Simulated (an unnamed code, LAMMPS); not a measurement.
# Glassy 62SiO2-21K2O-18CaO (mol %) (110 atoms): a short ab initio trajectory

Wanted: a short trajectory of glassy 62SiO2-21K2O-18CaO (mol %) (110 atoms) with its pair distributions.

Method: Kohn-Sham DFT, RPBE, PAW (set soft_2), plane waves, in the unnamed code.

### Step 1. The starting structure

The cell holds 110 atoms: 24 Si, 16 K, 7 Ca and 63 O. Cell: a = 11.937 Å, b = 11.937 Å, c = 11.937 Å, α = 90.0°, β = 90.0°, γ = 90.0°. 110 atoms (24 Si, 16 K, 7 Ca, 63 O) placed at random at 2.52 g/cm³, melted at 4000 K for 10 ps at fixed volume with the Morse and Coulomb pair potential with partial charges (Pedone, Malavasi, Menziani, Cormack and Segre, J. Phys. Chem. B 110, 11780 (2006)). Quenched from 4000 K to 300 K at 10 K/ps and fixed volume, held 10 ps at zero pressure.

Before any run, some limits are plain. The quench rate of 10 K/ps is orders of magnitude faster than experiment, which tends to freeze in extra defects. The network of bonds at the start is that of the classical potential that made the cell. Sampling is at Γ alone, for a cell whose shortest periodic width is 12 Å.

### Step 2. The classical run that made the cell

A classical potential makes the cell.

This step: classical MD, Morse and Coulomb pair potential with partial charges (Pedone, Malavasi, Menziani, Cormack and Segre, J. Phys. Chem. B 110, 11780 (2006)) (LAMMPS 22 Jul 2025 - Update 4).

in.lmp

```
# melt-quench of Si24K16Ca7O63
units metal
atom_style charge
boundary p p p
region box block 0 11.9538 0 11.9538 0 11.9538
create_box 4 box
mass 1 28.0850   # Si
mass 2 39.0983   # K
mass 3 40.0780   # Ca
mass 4 15.9990   # O
create_atoms 1 random 24 104923 NULL overlap 1.5 maxtry 2000
create_atoms 2 random 16 104930 NULL overlap 1.5 maxtry 2000
create_atoms 3 random 7 104937 NULL overlap 1.5 maxtry 2000
create_atoms 4 random 63 104944 NULL overlap 1.5 maxtry 2000
pair_style hybrid/overlay pedone 5.5 coul/long 8.0
pair_coeff * * coul/long
pair_coeff 1 4 pedone 0.340554 2.006700 2.100000 1   # Si-O
pair_coeff 2 4 pedone 0.011612 2.062605 3.305308 5   # K-O
pair_coeff 3 4 pedone 0.030211 2.241334 2.923245 5   # Ca-O
pair_coeff 4 4 pedone 0.042395 1.379316 3.618701 22   # O-O
set type 1 charge 2.4
set type 2 charge 0.6
set type 3 charge 1.2
set type 4 charge -1.2
kspace_style pppm 1.0e-4
neigh_modify delay 0 every 1 check yes
thermo_style custom step time temp pe press density
thermo_modify norm yes
timestep 0.002
thermo 100
min_style cg
minimize 1e-4 1e-4 200 2000
reset_timestep 0
velocity all create 4000 104924 mom yes dist gaussian
# [... 11 lines left out ...]
fix md all nvt temp 4000 300 0.2
run 185000 post no
unfix md
thermo 1666
fix md all npt temp 300 300 0.2 iso 0 0 2
run 5000 post no
unfix md
write_dump all custom glass.dump id type xs ys zs modify sort id
```

Started as:

```bash
$ lmp -in in.lmp -log none -nocite
```

Numbers of over 12 decimals in the logs are rounded to 6 here.

Log:

```text
LAMMPS (22 Jul 2025 - Update 4)
Created orthogonal box = (0 0 0) to (11.9538 11.9538 11.9538)
Created 24 atoms
Created 16 atoms
Created 7 atoms
Created 63 atoms
PPPM initialization ...
  G vector (1/distance) = 0.3737523
  grid = 12 12 12
  estimated relative force accuracy = 7.3721467e-05
   Step          Time           Temp          PotEng         Press         Density
         0   0              0             -1.7889905      588812.94      2.5160047
       100   0.2            0             -13.172957     -12202.352      2.5160047
       103   0.206          0             -13.178779     -12729.441      2.5160047
103 steps with 110 atoms
Minimization stats:
  Stopping criterion = energy tolerance
  Energy initial, next-to-last, final =
     -1.78899050811594  -13.1775208323774  -13.1787789188169
  Force two-norm initial, final = 325.77879 2.4245283
  Iterations, force evaluations = 103 125
   Step          Time           Temp          PotEng         Press         Density
         0   0              4000          -13.178779      22511.887      2.5160047
       500   1              1861.4291     -12.919454      8387.8313      2.5160047
      1000   2              2110.6386     -12.953402      24700.829      2.5160047
1000 steps with 110 atoms
   Step          Time           Temp          PotEng         Press         Density
      1000   2              2110.6386     -12.953402      24700.829      2.5160047
      1666   3.332          4155.3589     -12.594511      35274.78       2.5160047
      2499   4.998          3977.076      -12.74698       39458.494      2.5160047
      3332   6.664          4025.7014     -12.624014      42877.574      2.5160047
      4165   8.33           3939.3357     -12.601941      54566.67       2.5160047
      4998   9.996          4264.5729     -12.667796      50369.605      2.5160047
[... 2 lines left out ...]
5000 steps with 110 atoms
   Step          Time           Temp          PotEng         Press         Density
[... 12 lines left out ...]
185000 steps with 110 atoms
   Step          Time           Temp          PotEng         Press         Density
[... 1 line left out ...]
    191590   383.18         283.14792     -13.239004     -1296.7408      2.5426602
    193256   386.512        278.37187     -13.240303     -3446.6207      2.5422587
    194922   389.844        325.054       -13.234522     -12847.896      2.5507171
    196000   392            286.54167     -13.239016     -3859.8409      2.5267528
5000 steps with 110 atoms
```

### Step 3. Dynamics started at 300 K

A Langevin thermostat couples each atom to a heat bath, at the price of damped dynamics. The time step is 1.0 fs.

input.yaml

```yaml
crystal:
  lattice:
    - [11.93683, 0.0, 0.0]
    - [0.0, 11.93683, 0.0]
    - [0.0, 0.0, 11.93683]
  atoms:
    - { symbol: Si, position: [0.00422, 0.32389, 0.1486] }
    - { symbol: Si, position: [0.46292, 0.22917, 0.80862] }
    - { symbol: Si, position: [0.60287, 0.47264, 0.49441] }
    - { symbol: Si, position: [0.03727, 0.87986, 0.66602] }
    - { symbol: Si, position: [0.6389, 0.58817, 0.09498] }
    - { symbol: Si, position: [0.99442, 0.48838, 0.50313] }
    - { symbol: Si, position: [0.45542, 0.90709, 0.60994] }
    - { symbol: Si, position: [0.24009, 0.4266, 0.12206] }
    - { symbol: Si, position: [0.53977, 0.07241, 0.00651] }
    - { symbol: Si, position: [0.72394, 0.00208, 0.17919] }
    - { symbol: Si, position: [0.59981, 0.43608, 0.7614] }
    - { symbol: Si, position: [0.3032, 0.79721, 0.41975] }
    - { symbol: Si, position: [0.43022, 0.30927, 0.39917] }
    - { symbol: Si, position: [0.80547, 0.29907, 0.85444] }
    - { symbol: Si, position: [0.99106, 0.44843, 0.75071] }
    - { symbol: Si, position: [0.07979, 0.91626, 0.41418] }
    - { symbol: Si, position: [0.43898, 0.26506, 0.13648] }
    - { symbol: Si, position: [0.9039, 0.7177, 0.37304] }
    - { symbol: Si, position: [0.97163, 0.08569, 0.233] }
    - { symbol: Si, position: [0.82832, 0.76433, 0.12489] }
    - { symbol: Si, position: [0.54776, 0.14018, 0.56533] }
    - { symbol: Si, position: [0.17824, 0.65413, 0.60271] }
    - { symbol: Si, position: [0.17969, 0.03971, 0.11744] }
    - { symbol: Si, position: [0.69317, 0.33694, 0.08851] }
    - { symbol: K, position: [0.56222, 0.7633, 0.87666] }
    - { symbol: K, position: [0.43268, 0.80241, 0.11061] }
    - { symbol: K, position: [0.27205, 0.40113, 0.63066] }
    - { symbol: K, position: [0.99226, 0.07431, 0.92091] }
    - { symbol: K, position: [0.36542, 0.54756, 0.88013] }
    - { symbol: K, position: [0.41545, 0.03093, 0.31476] }
    - { symbol: K, position: [0.83506, 0.69004, 0.85257] }
    - { symbol: K, position: [0.14655, 0.7712, 0.91703] }
    - { symbol: K, position: [0.18608, 0.69996, 0.19326] }
    - { symbol: K, position: [0.83583, 0.25541, 0.59355] }
    - { symbol: K, position: [0.78662, 0.65372, 0.63798] }
    - { symbol: K, position: [0.61499, 0.77988, 0.3634] }
    - { symbol: K, position: [0.4849, 0.6511, 0.64714] }
    - { symbol: K, position: [0.73472, 0.98971, 0.79411] }
    - { symbol: K, position: [0.19402, 0.13826, 0.62522] }
    - { symbol: K, position: [0.99104, 0.55321, 0.00102] }
    - { symbol: Ca, position: [0.18101, 0.27973, 0.91303] }
    - { symbol: Ca, position: [0.79113, 0.47847, 0.29007] }
    - { symbol: Ca, position: [0.14544, 0.2538, 0.35737] }
    - { symbol: Ca, position: [0.76384, 0.92249, 0.56015] }
    - { symbol: Ca, position: [0.28949, 0.0047, 0.85135] }
    - { symbol: Ca, position: [0.7051, 0.18642, 0.36177] }
    - { symbol: Ca, position: [0.44016, 0.57205, 0.29515] }
    - { symbol: O, position: [0.42739, 0.2851, 0.2716] }
    - { symbol: O, position: [0.58296, 0.86246, 0.63344] }
    - { symbol: O, position: [0.66025, 0.05115, 0.0652] }
    - { symbol: O, position: [0.61177, 0.59764, 0.48253] }
    - { symbol: O, position: [0.91004, 0.85734, 0.68919] }
    - { symbol: O, position: [0.51858, 0.21991, 0.46121] }
    - { symbol: O, position: [0.61436, 0.56038, 0.79787] }
    - { symbol: O, position: [0.01627, 0.80199, 0.37134] }
    - { symbol: O, position: [0.10376, 0.94901, 0.76095] }
    - { symbol: O, position: [0.67498, 0.09988, 0.54471] }
    - { symbol: O, position: [0.93542, 0.43386, 0.16748] }
    - { symbol: O, position: [0.69803, 0.35073, 0.78064] }
    - { symbol: O, position: [0.63092, 0.58677, 0.22539] }
    - { symbol: O, position: [0.73266, 0.69504, 0.05982] }
    - { symbol: O, position: [0.85799, 0.70159, 0.24383] }
    - { symbol: O, position: [0.30873, 0.2918, 0.4514] }
    - { symbol: O, position: [0.51568, 0.19177, 0.68151] }
    - { symbol: O, position: [0.6295, 0.01468, 0.27495] }
    - { symbol: O, position: [0.26716, 0.61663, 0.68936] }
    - { symbol: O, position: [0.98752, 0.21776, 0.23506] }
    - { symbol: O, position: [0.93499, 0.45849, 0.62262] }
    - { symbol: O, position: [0.89851, 0.38632, 0.83536] }
    - { symbol: O, position: [0.73188, 0.30222, 0.2018] }
    - { symbol: O, position: [0.49251, 0.36358, 0.81889] }
    - { symbol: O, position: [0.99425, 0.57432, 0.78891] }
    - { symbol: O, position: [0.52796, 0.15652, 0.90173] }
    - { symbol: O, position: [0.93057, 0.59153, 0.42735] }
    - { symbol: O, position: [0.30082, 0.50921, 0.20571] }
    - { symbol: O, position: [0.39491, 0.83637, 0.51426] }
    - { symbol: O, position: [0.19551, 0.48145, 0.0109] }
    - { symbol: O, position: [0.19907, 0.09665, 0.99676] }
    [... 26 atom lines left out ...]
    - { symbol: O, position: [0.0995, 0.36826, 0.75447] }
    - { symbol: O, position: [0.01503, 0.27676, 0.03074] }
    - { symbol: O, position: [0.70481, 0.3954, 0.45493] }
    - { symbol: O, position: [0.33576, 0.32639, 0.08545] }
    - { symbol: O, position: [0.46336, 0.13814, 0.10398] }
    - { symbol: O, position: [0.04137, 0.03792, 0.13029] }
kpoints:
  mp_grid: { grid: [1, 1, 1] }
hamiltonian:
  xc: rpbe
scf:
  occupations: { method: fixed }
output:
  forces: true
  stress: true
md:
  timestep: 1.0
  n_steps: 123
  ensemble: nvt_langevin
  temperature: 300
  initial_velocities: maxwell_boltzmann
  seed: 796
```

Started as:

```bash
$ dft run input.yaml --threads 4 --pin off --max-ram 8192MiB --backend cpu --events-out ev --progress --plain --runs-dir out
```

Log:

```text
Warning: md: disabling space-group detection — thermal motion breaks the input geometry's symmetry, so no spatial operation reduces the k-mesh or symmetrises the density; time reversal is kept, so that k and −k are solved as one point where they differ and the mesh holds both, and exact exchange and, on two spinor components, a DFT+U term hold to it where the run has them: [...]
Warning: output.stress: scf.convergence.dr2_threshold = 1e-7 eV (the SCF's general default) is looser than the 1.08e-8 eV advised for a printed stress (1e-10 eV for each atom of the cell: 110, of which 108 are counted). What an SCF threshold leaves in a stress goes as its square root, and in the free energy as the threshold itself, and one threshold admits the most on a small cell: [...]
Engine: dft, aarch64-unknown-linux-gnu
Pseudopotentials: kind: paw
Pseudopotential: Si, paw, valence charge 4, recommended cutoff 420 eV (normal), Si.paw
Pseudopotential: K, paw, valence charge 9, recommended cutoff 420 eV (normal), K.paw
Pseudopotential: Ca, paw, valence charge 10, recommended cutoff 420 eV (normal), Ca.paw
Pseudopotential: O, paw, valence charge 6, recommended cutoff 420 eV (normal), O.paw
[... 5 lines on functional and potentials left out ...]
Crystal: 110 atoms, lattice volume = 1700.854 Å³
Basis set: ecut = 420 eV, 33131 PW (Γ), exchange–correlation on 160×160×160 points (8 copies of the dense FFT grid, shifted against one another)
Bands: 454, of which v1, the nominal top of the filled ones, is band 344 counted from 1 (343 counted from 0)
Symmetry: 1 space group operations
k-points: 1
[... 13 lines on functional and potentials left out ...]
Initial density: superposition of atomic densities (neutral atoms: chi_scale 0, normalization atom), corrected by the library's trained network
Initial wavefunctions: pseudopotential atomic-orbital guess
Functional: x = rpbe, c = pbe(β = 0.066725)
SCF iter   1: F=—  HF=-88729.893757 eV  |F-HF|=—  |Δ(HF+E_count)|=         —  Δρ=4.50e-3  dr2=4.42e-1  ethr=1.77e-3  ⟨swp⟩=5.0  Hψ=1530  notcnv=0  defer=108
preconditioner: auto → Resta (q_TF=auto, 2.346 Å⁻¹)  ε∞=3.0  [insulator: Δε(μ)=2.275 eV  Ē_g=16.211 eV  n_scr=364 (ndim 8)  ℏωp=22.8 eV  f_vac=0.128  ε∞_Penn≈3.0]
SCF iter   2: F=—  HF=-88729.825689 eV  |F-HF|=—  |Δ(HF+E_count)|=   6.81e-2  Δρ=2.37e-3  dr2=7.33e-2  ethr=6.43e-5  ⟨swp⟩=2.0  Hψ=703  notcnv=0  defer=108
SCF iter   3: F=—  HF=-88729.825302 eV  |F-HF|=—  |Δ(HF+E_count)|=   3.87e-4  Δρ=9.51e-4  dr2=2.27e-2  ethr=1.07e-5  ⟨swp⟩=3.0  Hψ=598  notcnv=0  defer=105
automatic band count: iteration 3 solves 451 bands in place of 454: the levels show a gap, and the empty bands left out lie too high to hold charge; the band table lists the bands solved (type scf.n_extra_bands for more)
SCF iter   4: F=—  HF=-88729.825880 eV  |F-HF|=—  |Δ(HF+E_count)|=   5.78e-4  Δρ=3.26e-4  dr2=1.76e-3  ethr=3.30e-6  ⟨swp⟩=3.0  Hψ=611  notcnv=0  defer=105
SCF iter   5: F=—  HF=-88729.826312 eV  |F-HF|=—  |Δ(HF+E_count)|=   4.32e-4  Δρ=1.52e-4  dr2=3.70e-4  ethr=2.56e-7  ⟨swp⟩=2.0  Hψ=625  notcnv=0  defer=105
SCF iter   6: F=—  HF=-88729.826564 eV  |F-HF|=—  |Δ(HF+E_count)|=   2.52e-4  Δρ=5.24e-5  dr2=4.76e-5  ethr=5.38e-8  ⟨swp⟩=2.0  Hψ=607  notcnv=0  defer=105
SCF iter   7: F=—  HF=-88729.826030 eV  |F-HF|=—  |Δ(HF+E_count)|=   5.34e-4  Δρ=2.52e-5  dr2=9.21e-6  ethr=6.92e-9  ⟨swp⟩=2.0  Hψ=779  notcnv=0  defer=105
SCF iter   8: F=—  HF=-88729.826034 eV  |F-HF|=—  |Δ(HF+E_count)|=   4.46e-6  Δρ=7.17e-6  dr2=7.61e-7  ethr=1.34e-9  ⟨swp⟩=2.0  Hψ=598  notcnv=0  defer=105
SCF iter   9: F=—  HF=-88729.826036 eV  |F-HF|=—  |Δ(HF+E_count)|=   1.44e-6  Δρ=4.57e-6  dr2=2.94e-7  ethr=1.11e-10  ⟨swp⟩=2.0  Hψ=669  notcnv=0  defer=105
SCF iter  10: F=-88729.826036 eV  HF=-88729.826036 eV  |F-HF|=1.77e-8  |Δ(HF+E_count)|=   4.99e-8  Δρ=1.05e-6  dr2=1.88e-8  ethr=1.45e-11  ⟨swp⟩=3.0  Hψ=1423  notcnv=0
[...]
md step     5: t =     5.00 fs  T =   421.0 K  F+E_penalty+E_count = -88731.75241320 eV  E_kin = 5.985961 eV  P_inst = 6.8497 GPa  (6 SCF iters)
md step     7: t =     7.00 fs  T =   482.9 K  F+E_penalty+E_count = -88732.59346049 eV  E_kin = 6.866094 eV  P_inst = 5.8229 GPa  (6 SCF iters)
md step     9: t =     9.00 fs  T =   521.4 K  F+E_penalty+E_count = -88733.03117736 eV  E_kin = 7.413813 eV  P_inst = 4.7441 GPa  (6 SCF iters)
md step    11: t =    11.00 fs  T =   511.9 K  F+E_penalty+E_count = -88733.10255201 eV  E_kin = 7.278778 eV  P_inst = 3.6689 GPa  (6 SCF iters)
md step    13: t =    13.00 fs  T =   493.0 K  F+E_penalty+E_count = -88732.93277698 eV  E_kin = 7.010247 eV  P_inst = 2.6776 GPa  (6 SCF iters)
md step    15: t =    15.00 fs  T =   468.0 K  F+E_penalty+E_count = -88732.75789918 eV  E_kin = 6.654720 eV  P_inst = 1.7915 GPa  (6 SCF iters)
md step    17: t =    17.00 fs  T =   460.5 K  F+E_penalty+E_count = -88732.79532555 eV  E_kin = 6.547246 eV  P_inst = 1.0385 GPa  (6 SCF iters)
md step    19: t =    19.00 fs  T =   465.3 K  F+E_penalty+E_count = -88733.04827089 eV  E_kin = 6.616192 eV  P_inst = 0.4270 GPa  (6 SCF iters)
md step    21: t =    21.00 fs  T =   475.3 K  F+E_penalty+E_count = -88733.38187908 eV  E_kin = 6.757973 eV  P_inst = 0.0212 GPa  (6 SCF iters)
md step    23: t =    23.00 fs  T =   487.7 K  F+E_penalty+E_count = -88733.65133849 eV  E_kin = 6.934935 eV  P_inst = -0.1598 GPa  (6 SCF iters)
md step    25: t =    25.00 fs  T =   473.2 K  F+E_penalty+E_count = -88733.72208448 eV  E_kin = 6.728573 eV  P_inst = -0.1301 GPa  (6 SCF iters)
[...]
md step   115: t =   115.00 fs  T =   357.1 K  F+E_penalty+E_count = -88735.05557558 eV  E_kin = 5.077949 eV  P_inst = 2.3138 GPa  (6 SCF iters)
md step   117: t =   117.00 fs  T =   358.7 K  F+E_penalty+E_count = -88735.02486883 eV  E_kin = 5.099617 eV  P_inst = 2.3744 GPa  (6 SCF iters)
md step   119: t =   119.00 fs  T =   359.0 K  F+E_penalty+E_count = -88735.03782696 eV  E_kin = 5.104377 eV  P_inst = 2.4678 GPa  (6 SCF iters)
md step   121: t =   121.00 fs  T =   354.5 K  F+E_penalty+E_count = -88735.09019202 eV  E_kin = 5.040909 eV  P_inst = 2.5949 GPa  (6 SCF iters)
md step   123: t =   123.00 fs  T =   360.2 K  F+E_penalty+E_count = -88735.16597164 eV  E_kin = 5.121281 eV  P_inst = 2.8042 GPa  (8 SCF iters)
SCF converged after 8 iterations
Free energy (F): -88735.165972 eV
Harris-Foulkes:  -88735.165972 eV  (|F-HF|=1.63e-8)
Internal energy: -88735.165972 eV  (E = F + TS)
E sigma→0 (E₀):  -88735.165972 eV
Fermi energy:    4.666009 eV
--- Per-component energies (eV) ---
  E_band       = -3968.337306
  E_kinetic    = 18324.677122
  E_local      = -45398.167666  (includes V_loc(G=0)·N_el)
  E_nonlocal   = 4149.595757
  E_hartree    = 16584.991127
  E_xc         = -9219.885554
  E_vxc        = -11010.534235  (∫ρ·V_xc dr)
  E_paw        = -41052.711708  (= ΣΔE_a)
  E_vpaw       = -3204.048518  (= ΣTr[D̂ρ^β])
  E_aug_tail   = 0.156230  (compensation charges beyond the density's cutoff)
  E_ewald      = -32120.781327
  E_core_change = -3.039953  (= ΣΔE_core)
  E_smearing   = -0.000000  (= −TS)
  E_closure    = 0.000000  (closes the sum)
  Σ components = -88735.165972   (vs F -88735.165972, Δ=0.00e0)
--- Forces (eV/Å), atoms counted from 1 ---
  atom   1  Si     0.92660768    -0.54855271    -0.54961614
  atom   2  Si    -2.61907258    -1.96469161     2.67405034
  atom   3  Si     1.55077449     1.45530849     0.13211886
  atom   4  Si    -0.79895418     0.75321601    -1.25775743
  atom   5  Si    -0.84891116    -1.92472288     0.86283887
  atom   6  Si     0.52762363    -0.32797509    -0.68530615
  atom   7  Si     1.42991015    -1.55664719     1.17155874
  atom   8  Si     1.48628825     0.26398566     1.15006295
  atom   9  Si    -0.62019507     0.07786327     0.01401705
  atom  10  Si     0.31351056    -1.11500633     2.04979042
  atom  11  Si     1.55831846     1.92194216     0.65549940
  atom  12  Si     0.17038268    -0.52257792    -0.34064245
  atom  13  Si    -1.17525567    -0.97851947     0.57268802
  atom  14  Si     0.55517520     0.66225962    -1.62188903
[...]
atom 109  O      0.85245574    -0.39966426    -0.43042382
  atom 110  O      0.29112461    -1.01104815    -1.41968917
  max |Σ_I F_I| component: 1.44e-4 eV/Å
--- Stress (GPa, compression-positive) ---
        1.291033       2.542687       0.478903
        2.542687       2.573108       1.016771
        0.478905       1.016770       3.583617
  P = ⅓ Tr σ = 2.4826 GPa (24.826 kbar)
--- MD trajectory: 123 steps, t = 0.0 → 123.0 fs ---
  final state: T = 360.2 K   F+E_penalty+E_count = -88735.16597164 eV   E_kin = 5.121281 eV
```

Elapsed: 32 min, on 4 threads of Arm Neoverse V1, shared host; peak memory 2.3 GiB; 2.1 h of CPU time.

The program notes that the SCF threshold is loose for the stress and it switched symmetry off.

The trajectory, sampled:

```csv
time (fs),T (K),potential (meV/atom)
0.0,297,0.0
8.0,500,-27.6
16.0,460,-26.5
25.0,473,-35.4
33.0,366,-25.3
41.0,472,-42.0
49.0,442,-43.5
57.0,455,-50.0
66.0,374,-41.7
74.0,459,-52.2
82.0,404,-48.7
90.0,406,-48.6
98.0,389,-47.9
107.0,419,-52.4
115.0,357,-47.5
123.0,360,-48.5
```

Mean square displacement from the first frame to the last: Si 0.050 Å², K 0.25 Å², Ca 0.097 Å², O 0.10 Å².

(Part 1 of 3 ends here.)

[Logs are printed without paths, hosts, clocks, repeated set-up lines and the standing remarks that a program may print on its own settings, such as how far it seeks lower states.]

[Hosts, paths, dates, database ids (printed as entryN), source tags and the programs' standing remarks are cut or masked in the printed files.]
